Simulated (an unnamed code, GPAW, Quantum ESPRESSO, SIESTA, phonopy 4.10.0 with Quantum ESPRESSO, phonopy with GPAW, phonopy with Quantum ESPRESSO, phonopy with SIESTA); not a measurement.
**TiH (Fm-3m): bases and programs for finite displacements**

Aim: the phonons of TiH (Fm-3m) from the forces of several programs and bases.

Program: Quantum ESPRESSO 7.5. Level of theory: DFT LDA, plane waves, GBRV ultrasoft pseudopotentials (first level). Results are calculated unless marked as measured.

**1. The structure**

The structure is cubic, space group Fm-3m (No. 225). Conventional cell: a = 4.179 Å, b = 4.179 Å, c = 4.179 Å, α = 90.00°, β = 90.00°, γ = 90.00°. Nearest to Ti lie 6 H at 2.09 Å. H has 6 Ti at 2.09 Å nearest. Farther neighbours are not listed.

**2. A first look**

A cheap run with smearing and empty bands tells whether the crystal has a gap, which sets the smearing width and the k meshes later on.

This step: DFT LDA, scalar-relativistic, plane waves, PAW; PAW set soft_1 (unnamed code).

The input, input.yaml:

```yaml
crystal:
  lattice:
    - [-2.08969722, 0.0, 2.08969722]
    - [0.0, 2.08969722, 2.08969722]
    - [-2.08969722, 2.08969722, 0.0]
  atoms:
    - { symbol: Ti, position: [0.0, 0.0, 0.0] }
    - { symbol: H, position: [0.5, 0.5, 0.5] }
kpoints:
  mp_grid: { grid: [8, 8, 8] }
hamiltonian:
  xc: lda
  pseudopotentials: { kind: paw, paw: { folder: soft_1 }, xc_functional: pbe }
scf:
  occupations: { method: gaussian, width: 0.1 }
output:
  forces: true
  stress: true
  eigenvalues: true
```

Command:

```sh
$ dft run input.yaml --threads 4 --pin off --max-ram 9216MiB --backend cpu --events-out ev --progress --plain --runs-dir out
```

Numbers of over 12 decimals in the logs are rounded to 6 here.

The log of the run:

```text
Engine: dft, x86_64-unknown-linux-gnu
Pseudopotentials: kind: paw
Pseudopotential: Ti, paw, valence charge 12, recommended cutoff 420 eV (normal), soft_1/Ti.paw
Pseudopotential: H, paw, valence charge 1, recommended cutoff 420 eV (normal), soft_1/H.paw
Functional definition: SPW92
  exchange = slater_x
  correlation = pw_c
Crystal: 2 atoms, lattice volume = 18.251 Å³
Basis set: ecut = 420 eV, 339 PW (Γ)
Bands: 11, of which v1, the nominal top of the filled ones, is band 7 counted from 1 (6 counted from 0)
Symmetry: 48 space group operations
Space group: Fm-3m (ITA 225), of the structure as read, at distance tolerance 2.6e-5 Å
k-points: 29 of 512
Non-local potential: Ti, projectors of the file, l = 0: 3, l = 1: 2, l = 2: 3, l = 3: 1
Non-local potential: H, projectors of the file, l = 0: 2, l = 1: 1
PAW form: soft (Blöchl's): semilocal exchange-correlation on the pseudo side does not see the compensation charge
[...]
E_ewald      = -1190.311046
  E_core_change = 0.325951  (= ΣΔE_core)
  E_smearing   = -0.006655  (= −TS)
  E_closure    = 0.000000  (closes the sum)
  Σ components = -2466.768364   (vs F -2466.768364, Δ=0.00e0)
--- Forces (eV/Å), atoms counted from 1 ---
  atom   1  Ti     0.00000000     0.00000000    -0.00000000
  atom   2  H     -0.00000000    -0.00000000     0.00000000
  max |Σ_I F_I| component: 5.51e-31 eV/Å
--- Stress (GPa, compression-positive) ---
       -7.500527       0.000000      -0.000000
        0.000000      -7.500527      -0.000000
        0.000000       0.000000      -7.500527
  P = ⅓ Tr σ = -7.5005 GPa (-75.005 kbar)
--- Band table (eV; the first three rows and the last of 29) ---
  k-point 0: bands = [... 3 lower, -19.0973, 3.9023, 13.9424, 13.9424, 13.9424, 15.3835, 15.3835, 24.0350]
  k-point 1: bands = [... 3 lower, -19.1087, 4.3350, 13.6142, 14.0864, 14.0864, 15.2638, 15.2638, 22.5430]
  k-point 2: bands = [... 3 lower, -19.1362, 5.5230, 12.6993, 14.0492, 14.0492, 15.4718, 15.4718, 20.6801]
  k-point 28: bands = [... 3 lower, -19.3317, 7.3316, 12.5336, 12.5336, 14.7243, 16.9086, 19.2782, 20.4770]
[key lines of the parts left out:]
SCF converged after 7 iterations
Free energy (F): -2466.768364 eV
Fermi energy:    13.268935 eV
```

Wall time 0.24 s (4 threads of Intel Xeon Platinum 8559C (Emerald Rapids), shared host); peak memory 0.29 GiB.

Numbers from this step:

- pressure: -7.501 GPa
- volume per atom: 9.125 Å³
- gap on the k-mesh: 0 eV

No gap opens on this mesh, so smearing is kept; the start stands at -7.5 GPa.

**3. The level's own cell, Quantum ESPRESSO LDA**

A level has its own equilibrium cell, which is sought here; levels that aren't relaxed below take the first one's cell. Plane waves with GBRV ultrasoft potentials: the basis doesn't move with the atoms and converges with the cutoff.

This step: DFT LDA, plane waves, GBRV ultrasoft pseudopotentials (Quantum ESPRESSO 7.5).

The input, relax.py:

```python
import os
import numpy as np
from ase.io import read, write
from ase.calculators.espresso import Espresso, EspressoProfile
from ase.constraints import FixSymmetry
from ase.optimize import BFGS
from ase.filters import FrechetCellFilter

def calculator(label):
    return Espresso(profile=EspressoProfile(command='mpirun -n 4 pw.x -nk 4', pseudo_dir=os.path.abspath('pseudo')), directory=label,
                    pseudopotentials={'Ti': 'Ti.upf', 'H': 'H.upf'}, kpts=(18, 18, 18),
                    input_data=dict(ecutwfc=54.0, ecutrho=324.0, occupations='smearing', smearing='fd', degauss=0.00735, conv_thr=1e-10,
                                    mixing_beta=0.7, electron_maxstep=200, tprnfor=True, tstress=True))

atoms = read('POSCAR')
atoms.set_constraint(FixSymmetry(atoms, symprec=1e-3))
atoms.calc = calculator('relax')
opt = BFGS(FrechetCellFilter(atoms), trajectory='relax.traj')
if not opt.run(fmax=0.002, steps=80):
    raise RuntimeError('relaxation not converged')
print('cell', atoms.cell.cellpar().round(4), 'volume per atom', round(atoms.get_volume() / len(atoms), 4))
```

The input, POSCAR:

```
Ti H 
 1.0000000000000000
    -2.0896972200000001    0.0000000000000000    2.0896972200000001
     0.0000000000000000    2.0896972200000001    2.0896972200000001
    -2.0896972200000001    2.0896972200000001    0.0000000000000000
 Ti  H  
   1   1
Direct
 -0.0000000000000000  0.0000000000000000 -0.0000000000000000
  0.5000000000000000  0.5000000000000000  0.5000000000000000
```

Command:

```sh
$ python relax.py
```

The log of the run:

```text
[clock times left out]
Step          Energy          fmax
BFGS:    0    -1638.827133        0.436077
BFGS:    1    -1638.834602        0.362977
BFGS:    2    -1638.850625        0.019985
BFGS:    3    -1638.850674        0.000771
cell [ 2.9032  2.9032  2.9032 60.     60.     60.    ] volume per atom 8.6515
```

Relaxation path:

```csv
step,energy less that of the first step (eV),volume (Å³)
1,0.0000,18.25
2,-0.0075,18.08
3,-0.0235,17.26
4,-0.0235,17.30
```

| conventional cell, symmetrised | before | after | change |
| --- | --- | --- | --- |
| a (Å) | 4.179 | 4.106 | -1.8 % |
| b (Å) | 4.179 | 4.106 | -1.8 % |
| c (Å) | 4.179 | 4.106 | -1.8 % |
| volume (Å³/atom) | 9.13 | 8.65 | -5.2 % |

The relaxed structure:

```
Ti H
1.0
    -2.05288    0.00000    2.05288
     0.00000    2.05288    2.05288
    -2.05288    2.05288    0.00000
Ti H
1 1
Cartesian
  0.0000 0.0000 0.0000
  -2.0529 2.0529 2.0529
```

Numbers from this step:

```
volume per atom : 8.652 Å³
```

The cutoff is raised for this step, since the stress converges more slowly than the forces and a low one would shrink the cell.

**4. Forces on displaced supercells, Quantum ESPRESSO LDA (own cell)**

Moving one atom of a 2×2×2 supercell by 0.03 Å and reading all forces gives a row of force constants; symmetry keeps the number of cells small.

The input, forces.py:

```python
import os
import numpy as np
from ase.io import read, write
from ase.calculators.espresso import Espresso, EspressoProfile
from glob import glob

def calculator(label):
    return Espresso(profile=EspressoProfile(command='mpirun -n 4 pw.x -nk 4', pseudo_dir=os.path.abspath('pseudo')), directory=label,
                    pseudopotentials={'Ti': 'Ti.upf', 'H': 'H.upf'}, kpts=(8, 8, 8),
                    input_data=dict(ecutwfc=40.0, ecutrho=240.0, occupations='smearing', smearing='fd', degauss=0.00735, conv_thr=1e-10,
                                    mixing_beta=0.7, electron_maxstep=200, tprnfor=True, tstress=False))

forces = []
for name in sorted(glob('POSCAR-*')):
    atoms = read(name, format='vasp')
    atoms.calc = calculator(name.replace('POSCAR', 'disp'))
    forces.append(atoms.get_forces())
    print(name, 'energy', round(atoms.get_potential_energy(), 6), 'eV  largest force', round(float(abs(forces[-1]).max()), 5), 'eV/A', flush=True)
np.save('forces.npy', np.array(forces))
```

The input, POSCAR:

```
Ti H 
 1.0000000000000000
    -2.0528824999999999    0.0000000000000000    2.0528824999999999
     0.0000000000000000    2.0528824999999995    2.0528824999999995
    -2.0528824999999999    2.0528824999999999    0.0000000000000000
 Ti  H  
   1   1
Direct
 -0.0000000000000000  0.0000000000000000 -0.0000000000000000
  0.5000000000000000  0.5000000000000001  0.5000000000000000
```

The input, displace.py:

```python
import phonopy
from phonopy.interface.calculator import read_crystal_structure, write_supercells_with_displacements

cell, info = read_crystal_structure('POSCAR', interface_mode='vasp')
ph = phonopy.Phonopy(cell, supercell_matrix=[2, 2, 2], primitive_matrix='P')
ph.generate_displacements(distance=0.03)
write_supercells_with_displacements('vasp', ph.supercell, ph.supercells_with_displacements)
ph.save('phonopy_disp.yaml')
print(len(ph.supercells_with_displacements), 'displaced supercells of', len(ph.supercell), 'atoms')
```

Command:

```sh
$ python displace.py
$ python forces.py
```

The log of the run:

```text
POSCAR-001 energy -13110.798622 eV  largest force 0.17431 eV/A
POSCAR-002 energy -13110.800817 eV  largest force 0.07096 eV/A
```

The largest force components lie between 0.071 and 0.17 eV/Å. The forces are taken at 40 Ry, well under the cutoff of the relaxation, so they carry a larger basis error.

**5. From forces to phonons, Quantum ESPRESSO LDA (own cell)**

Forces over shifts give the constants, symmetry fills in the rest, and the drift of the forces is removed so that the acoustic modes vanish at Γ. Only wavevectors that fit the supercell are exact.

The input, phonons.py:

```python
import numpy as np
import phonopy

ph = phonopy.load('phonopy_disp.yaml', produce_fc=False, is_nac=False)
f = np.load('forces.npy')
ph.forces = f - f.mean(axis=1, keepdims=True)
ph.produce_force_constants()
ph.symmetrize_force_constants()
ph.run_mesh([2, 2, 2], is_gamma_center=True)
for q, w, x in zip(ph.mesh.qpoints, ph.mesh.weights, ph.mesh.frequencies):
    print('q', np.round(q, 4), 'weight', w, 'THz', np.round(x, 3))
ph.run_mesh([15, 15, 15], is_gamma_center=True)
ph.run_thermal_properties(temperatures=[100, 300], cutoff_frequency=0.05)
for t, F, S, C in zip(*ph.thermal_properties.thermal_properties):
    print(f'T {t:.0f} K  F {F:.3f} kJ/mol  S {S:.3f} J/K/mol  Cv {C:.3f} J/K/mol')
```

Command:

```sh
$ python phonons.py
```

The log of the run:

```text
q [0. 0. 0.] weight 1 THz [-0.     0.     0.    28.681 28.681 28.681]
q [-0.5  0.   0. ] weight 4 THz [ 4.717  4.717  9.587 26.998 29.062 29.062]
q [-0.5 -0.5  0. ] weight 3 THz [ 6.366  6.366  6.801 28.579 28.579 28.893]
T 100 K  F 20.494 kJ/mol  S 6.693 J/K/mol  Cv 13.142 J/K/mol
T 300 K  F 16.767 kJ/mol  S 29.194 J/K/mol  Cv 28.525 J/K/mol
```

Worked out from the results:

```yaml
share_of_modes_beyond_3i_cm_minus1_on_the_dense_interpolated_mesh: 0
lowest_frequency_on_the_path: 0 cm⁻¹
highest_optical_zone_centre_mode_no_lo_to_term: 956.7 cm⁻¹
lowest_optical_zone_centre_mode: 956.7 cm⁻¹
lowest_mode_on_the_q_mesh_acoustic_ones_at_the_zone_centre_apart: 157.3 cm⁻¹
```

No LO-TO term; unit eigenvectors of the mass-weighted matrix. Modes at Γ, with each element's share of the kinetic energy:

```
mode  frequency (cm⁻¹)  symmetry  Ti %  H %
   1               0.0       T1u    98    2
   2               0.0       T1u    98    2
   3               0.0       T1u    98    2
   4             956.7       T1u     2   98
   5             956.7       T1u     2   98
   6             956.7       T1u     2   98
```

Displacements in mode 5 (956.7 cm⁻¹), the largest set to 1:
```
Ti1  0.00  0.00 -0.02
H2   0.00  0.02  1.00
```

Frequencies (cm⁻¹) at each irreducible wavevector; negative means imaginary. Frequencies by wavevector:

| q (fractions) | star | mode 1 | mode 2 | mode 3 | mode 4 | mode 5 | mode 6 |
| --- | --- | --- | --- | --- | --- | --- | --- |
| 0 0 0 | 1 | 0 | 0 | 0 | 956.7 | 956.7 | 956.7 |
| -0.5 0 0 | 4 | 157.3 | 157.3 | 319.8 | 900.5 | 969.4 | 969.4 |
| -0.5 -0.5 0 | 3 | 212.4 | 212.4 | 226.9 | 953.3 | 953.3 | 963.8 |

Phonopy, no LO-TO term. The phonon branches at the labelled points (cm⁻¹):

```
    point  branch 1  branch 2  branch 3  branch 4  branch 5  branch 6
        Γ         0         0         0       957       957       957
  halfway       163       163       197       952       952       953
        X       212       212       227       953       953       964
  halfway       207       224       227       950       956       962
        U       192       227       250       940       959       963
jump to K       192       227       250       940       959       963
  halfway       122       173       242       931       952       969
        Γ         0         0         0       957       957       957
  halfway       118       118       228       929       962       962
        L       157       157       320       900       969       969
  halfway       175       194       289       921       963       967
        W       225       226       226       950       957       957
  halfway       218       219       228       952       954       961
        X       212       212       227       953       953       964
```

The phonon branches as a text plot (rows in cm⁻¹):

```
    951 |********************************************************
    911 |                   *****           ***********
    870 |
    830 |
    789 |
    749 |
    708 |
    668 |
    627 |
    587 |
    546 |
    506 |
    466 |
    425 |
    385 |
    344 |
    304 |                                      ********
    263 |                *******             **        ***
    223 |       *************** **          *          **********
    182 |     *****      ****  ** *        *       ******
    142 |    **              *******     **  ********
    101 |  ***                   ****   * ***
     61 | **                       **** **
     20 |**                          ***
         Γ           X  U|K            Γ         L        W     X
```

The phonon density of states has structure finer than the step of the table below, so its rows give means over 25 cm⁻¹, whole bins alone (the curve runs from -10 to 1011 cm⁻¹). Peaks (cm⁻¹: height): H 959.2: 0.0857; Ti 201.8: 0.0243.

Phonopy on the run's constants, 21x21x21 mesh, Gaussian sigma 7.3 cm-1. Table of phonon density of states by wavenumber; means over each step; values in 1/cm⁻¹/cell:

```
wavenumber (cm⁻¹)        H       Ti
               25   5.2e-7   1.3e-4
               50   9.2e-6   5.3e-4
               75   2.1e-5  0.00132
              100   3.4e-5  0.00288
              125   4.9e-5  0.00638
              150   6.2e-5   0.0153
              175   7.9e-5   0.0231
              200   9.5e-5   0.0237
              225   6.9e-5   0.0160
              250   3.6e-5   0.0120
              275   2.5e-5   0.0116
              300   8.9e-6  0.00557
              325        0   8.9e-4
              350        0   2.2e-6
              375        0        0
              400        0        0
              425        0        0
              450        0        0
              475        0        0
              500        0        0
              525        0        0
              550        0        0
              575        0        0
              600        0        0
              625        0        0
              650        0        0
              675        0        0
              700        0        0
              725        0        0
              750        0        0
              775        0        0
              800        0        0
              825        0        0
              850        0        0
              875   2.7e-5        0
              900  0.00410   5.0e-6
              925   0.0216   7.1e-5
              950   0.0561   2.9e-4
              975   0.0373   1.2e-4
```

The lowest mode on the 2×2×2 mesh, acoustic ones at Γ apart, lies at 157 cm⁻¹.

**6. Relaxing the cell, GPAW LDA**

A level has its own equilibrium cell, which is sought here; levels that aren't relaxed below take the first one's cell. Plane waves don't move with the atoms and converge with the cutoff; the PAW setups add fixed atomic parts.

This step: DFT LDA, scalar-relativistic, plane waves, GPAW PAW setups (GPAW 26.7.0).

The input, relax.py:

```python
import os
import numpy as np
from ase.io import read, write
from gpaw import GPAW, PW, FermiDirac
from ase.constraints import FixSymmetry
from ase.optimize import BFGS
from ase.filters import FrechetCellFilter

def calculator(label):
    return GPAW(mode=PW(850), xc='LDA', kpts={'size': (18, 18, 18), 'gamma': True}, occupations=FermiDirac(0.1),
                convergence={'forces': 1e-4, 'density': 1e-7}, maxiter=200, txt=label + '.txt')

atoms = read('POSCAR')
atoms.set_constraint(FixSymmetry(atoms, symprec=1e-3))
atoms.calc = calculator('relax')
opt = BFGS(FrechetCellFilter(atoms), trajectory='relax.traj')
if not opt.run(fmax=0.002, steps=80):
    raise RuntimeError('relaxation not converged')
print('cell', atoms.cell.cellpar().round(4), 'volume per atom', round(atoms.get_volume() / len(atoms), 4))
```

POSCAR is that of step 4.

Command:

```sh
$ mpirun -n 4 gpaw python relax.py
```

The log of the run:

```text
[clock times left out]
Step          Energy          fmax
BFGS:    0      -11.870237        0.020287
BFGS:    1      -11.870263        0.016528
BFGS:    2      -11.870344        0.000050
cell [ 2.9055  2.9055  2.9055 60.     60.     60.    ] volume per atom 8.6718
cell [ 2.9055  2.9055  2.9055 60.     60.     60.    ] volume per atom 8.6718
cell [ 2.9055  2.9055  2.9055 60.     60.     60.    ] volume per atom 8.6718
cell [ 2.9055  2.9055  2.9055 60.     60.     60.    ] volume per atom 8.6718
```

Little changed from the start: no atom moved by 0.005 Å and no cell edge by 0.1 %.

Worked out from the results:

```yaml
volume_per_atom: 8.672 Å³
```

Its volume is 0.2 % above that of the first level. The cutoff is raised for this step, since the stress converges more slowly than the forces and a low one would shrink the cell.

**7. Forces on displaced supercells, GPAW LDA (own cell)**

The input, forces.py:

```python
import os
import numpy as np
from ase.io import read, write
from gpaw import GPAW, PW, FermiDirac
from glob import glob
from ase.parallel import parprint, world

def calculator(label):
    return GPAW(mode=PW(650), xc='LDA', kpts={'size': (8, 8, 8), 'gamma': True}, occupations=FermiDirac(0.1),
                convergence={'forces': 1e-4, 'density': 1e-7}, maxiter=200, txt=label + '.txt')

forces = []
for name in sorted(glob('POSCAR-*')):
    atoms = read(name, format='vasp')
    atoms.calc = calculator(name.replace('POSCAR', 'disp'))
    forces.append(atoms.get_forces())
    parprint(name, 'energy', round(atoms.get_potential_energy(), 6), 'eV  largest force', round(float(abs(forces[-1]).max()), 5), 'eV/A', flush=True)
if world.rank == 0:
    np.save('forces.npy', np.array(forces))
```

The input, POSCAR:

```
Ti H 
 1.0000000000000000
    -2.0544886999999989    0.0000000000000000    2.0544886999999994
     0.0000000000000000    2.0544886999999994    2.0544886999999989
    -2.0544886999999989    2.0544886999999994    0.0000000000000000
 Ti  H  
   1   1
Direct
  0.0000000000000000  0.0000000000000000 -0.0000000000000000
  0.5000000000000001  0.5000000000000000  0.5000000000000000
```

displace.py is that of step 4.

Command:

```sh
$ python displace.py
$ mpirun -n 4 gpaw python forces.py
```

The log of the run:

```text
POSCAR-001 energy -94.51417 eV  largest force 0.17323 eV/A
POSCAR-002 energy -94.516367 eV  largest force 0.07057 eV/A
```

Worked out from the results:

```
net force left over, by displaced cell : 0, 0 eV/Å
```

The largest force components lie between 0.071 and 0.17 eV/Å. The forces are taken at 650 eV, well under the cutoff of the relaxation, so they carry a larger basis error.

(Part 1 of 2 ends here.)

[Host names and launcher messages were left out of these logs when they were recorded.]

[Logs are printed without paths, hosts, clocks, repeated set-up lines and the standing remarks that a program may print on its own settings, such as how far it seeks lower states.]

[Hosts, paths, dates, database ids (printed as entryN), source tags and the programs' standing remarks are cut or masked in the printed files.]
